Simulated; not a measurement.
Computed results, one entry a study.

### Lattice dynamics of Li2O (R-3m)

It takes space group Fm-3m (No. 225, cubic). Conventional cell: a = 4.626 Å, b = 4.626 Å, c = 4.626 Å, α = 90.00°, β = 90.00°, γ = 90.00°. Li has 4 O at 2.00 Å nearest. O has 8 Li at 2.00 Å nearest. Farther neighbours and most contacts between anions are not listed.

```
method                                                  : DFT PBE, scalar-relativistic, plane waves, PAW
program                                                 : unnamed code
settings of one run                                     : cutoff 420 eV, 8×8×8 k-mesh, 4×4×4 q-mesh, fixed occupations
cost                                                    : 6 runs, 2 min in all on 4 threads of Arm Neoverse V1, shared host (the runs of this entry)
notes                                                   : The program’s warnings: image ties in doubt and phonon interpolation lacks quadrupole term. The relaxed cell left the space group of the starting entry, even within 0.1 Å, so it may not be the phase that the entry, or a measurement on it, describes. The program warns that the interpolation holds no quadrupole term, so branches close to Γ can be off in this crystal. With the macroscopic field of the longitudinal modes the top of the zone-centre spectrum lies at 692 cm⁻¹, against 519 cm⁻¹ without it. These are harmonic frequencies at zero temperature: [rest of the remark cut]
space group after relaxation (within 0.01 Å)            : Fm-3m
volume per atom                                         : 8.25 Å³
gap on the k-mesh                                       : 4.98 eV
highest optical mode at the zone centre (no LO-TO term) : 519 cm⁻¹
top of the zone-centre spectrum with the field          : 692 cm⁻¹
lowest optical zone-centre mode                         : 422 cm⁻¹
mean high-frequency dielectric constant                 : 2.92
mean static dielectric constant                         : 7.84
largest Born charge (third of the trace)                : -1.81 e
lowest mode on the q mesh (acoustic modes at Γ apart)   : 173 cm⁻¹
highest frequency on the path or at a solved wavevector : 714 cm⁻¹
zero-point energy per atom                              : 78 meV
heat capacity at 300 K                                  : 17.8 J/(mol atoms K)
vibrational entropy at 300 K                            : 13.1 J/(mol atoms K)
Debye temperature (second moment)                       : 819 K
imaginary modes on the 4×4×4 q mesh                     : none
```

The structure is a minimum as far as tested: no mode is imaginary at the 13 irreducible wavevectors of the 4×4×4 mesh, and the softest away from the acoustic zeros lies at 173 cm⁻¹. Without the field, the optical modes at Γ span 422 to 519 cm⁻¹.

[Logs are printed without paths, hosts, clocks, repeated set-up lines and the standing remarks that a program may print on its own settings, such as how far it seeks lower states.]

[Hosts, paths, dates, database ids (printed as entryN), source tags and the programs' standing remarks are cut or masked in the printed files.]
